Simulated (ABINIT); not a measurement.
## A GW chain in ABINIT: NbAgO3 (Pm-3m)

Symmetry: Pm-3m, No. 221, cubic system. Conventional cell: a = 4.024 Å, b = 4.024 Å, c = 4.024 Å, α = 90.00°, β = 90.00°, γ = 90.00°. Nb has 6 O at 2.01 Å nearest. Ag has 12 O at 2.85 Å nearest. Nearest to O lie 2 Nb at 2.01 Å. Farther neighbours and most contacts between anions are not listed.

| Item | Value |
| --- | --- |
| method | RPA screening on PBEsol with spin-orbit coupling, plane waves, norm-conserving pseudopotentials (and 2 further levels or steps) |
| program | ABINIT 10.8.3 |
| settings of one run | cutoff 37 Ha, PseudoDojo fully relativistic 0.4 standard, norm-conserving, ngkpt (2, 2, 2), nband 112, ecuteps 3.6 Ha, shiftk (0, 0, 0), symchi 1, awtr 1, frequency ppm, 2×2×2 k-mesh |
| cost | 5 runs, 8.5 min in all on 4 MPI ranks of Arm Neoverse V1, shared host (the runs of this entry) |
| notes | The program’s warnings: Neglecting <n,k\|[Vnl,iqr]\|m,k>. The cell and positions are those that the Materials Project relaxed with its own functionals (PBE, PBE+U or r2SCAN), kept fixed. Limits: screening head approximate; d shell near the gap, gap tends to lie low. Only 3 of the mesh’s irreducible points were corrected, so a valley elsewhere could overtake. Bands and cutoff are finite, so the gap is not at the basis limit. The miss can reach some tenths of an eV and take either sign; the mesh is an error of its own. The 2×2×2 mesh is coarse for this cell, which bears on the long-range parts of exchange and screening. |
| PBEsol gap | 1.30 eV, indirect |
| G0W0 gap on the mesh | 2.39 eV |
| GW settings | 2×2×2 mesh, 112 bands, screening to 98 eV, Godby-Needs plasmon pole |
| known limits | not at the basis limit; screening head approximate; d shell near the gap, gap tends to lie low; coarse k mesh |

G0W0 moves the gap on the mesh from 1.30 eV to 2.39 eV (+1.10 eV), with Z of 0.77 and 0.81 at the edges. Local fields lower the RPA ε∞ on this mesh from 21.85 to 21.04; a Γ-centred mesh this coarse tends to raise both, most where the direct gap is narrow, while a short band sum lowers them.

[Runs of the session that timed out or met a known fault of the program may be left out.]

[Hosts, paths, dates, database ids (printed as entryN), source tags and the programs' standing remarks are cut or masked in the printed files.]

[G0W0 gaps are taken among the corrected bands and points alone; a level outside them can change the order at an edge.]

[Where the unnamed code stands beside ABINIT at settings called matched, ABINIT's density can come from a denser mesh and the files from another edition; pairs whose starting gaps differed by over 0.03 eV were left out, so agreement reads better than it is.]
